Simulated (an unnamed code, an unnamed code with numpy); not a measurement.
## MgI2: pressure against V/V0, fitted and tested on a withheld row

The database entry behind the starting cell has ideal inner coordinates that were not refined, so it need not match the best structure at ambient conditions.

System: MgI2, 1 Mg and 2 I in the cell, space group P-3m1. Cell as run: a = 4.140, b = 4.140, c = 6.880 Å, angles 90.0, 90.0, 120.0°, 3 atoms. From the study “MgI2: band edges against volume”.

Method: DFT LDA, scalar-relativistic, plane waves, PAW (unnamed code). Settings shared by all rows: cutoff 420 eV, 6×6×4 k-mesh, Gaussian occupations. A parabola through the 4 points from -0.8 to 0.1 GPa with the conduction minimum at a point off the standard path gives a gap of 3.30 eV and a slope of -182 meV/GPa at zero pressure. Semilocal functionals usually give gaps that are too small, and light masses that are too light along with them. Spin–orbit coupling is left out, which can shift and split bands of the heavier elements. If the crystal is layered, the relaxed spacing and all that follows from it lack the dispersion forces that bind the layers.

Results; the value marked ? is withheld:

```tsv
V/V0	pressure (GPa)
0.85	2.90
0.9	1.03
0.94	?
0.97	-0.42
1.03	-0.82
1.06	-0.80
```

**Question.** Fit the rows given and predict the pressure at V/V0 = 0.94.

**Law.** The bulk modulus is B = −dP/d ln V, and it changes with volume, so the pressure is fitted as a parabola in u = ln(V/0.97). In symbols, P = c0 + c1 u + c2 u², with pressure in GPa.

**Fit.** Least squares on 5 rows gives c0 = -0.42661, c1 = -12.5307 and c2 = 95.3978.

```tsv
V/V0	u	computed	fit	computed − fit
0.85	-0.13206	2.90	2.892	0.008
0.9	-0.074901	1.03	1.047	-0.017
0.97	0	-0.42	-0.427	0.007
1.03	0.060018	-0.82	-0.835	0.015
1.06	0.088728	-0.80	-0.787	-0.013
```

At V = 0.97, where u = 0, the slope gives B = −dP/d ln V = 12.5 GPa. The fit crosses zero pressure at u = -0.0281, V = 0.9432.

**Prediction.** At V/V0 = 0.94, u = -0.031416, so the law predicts 0.061 GPa. The computed value is 0.06 GPa, within one unit of its last digit of the prediction. The row lies between fitted rows, so this is an interpolation. The miss is of the size of the rounding of the printed values.

Measured cost of this study's runs, whether or not they are used above (unnamed code, LDA, MgI2, 3 atoms, k-mesh 6×6×4, cutoff 420 eV), all on 4 threads of Arm Neoverse V2, shared host:

| run | dense mesh | runs | wall time |
| --- | --- | --- | --- |
| SCF | – | 1 | 0.72 s |
| relaxation of atoms | – | 1 | 3.6 s |
| cell relaxation | – | 6 | 3.6 to 5.7 s each |
| SCF, dense-mesh levels and bands, from a saved state | 12×12×6 | 5 | 3.4 to 3.8 s each |
| SCF and states at listed k-points, from a saved state | – | 18 | 1.1 to 5.1 s each |
| SCF, dense-mesh levels and bands, from a saved state | 12×12×8 | 1 | 3.8 s |

[Launcher and loader lines and one remark on files are left out of these logs.]

[Logs are printed without paths, hosts, clocks, repeated set-up lines and the standing remarks that a program may print on its own settings, such as how far it seeks lower states.]

[Hosts, paths, dates, database ids (printed as entryN), source tags and the programs' standing remarks are cut or masked in the printed files.]
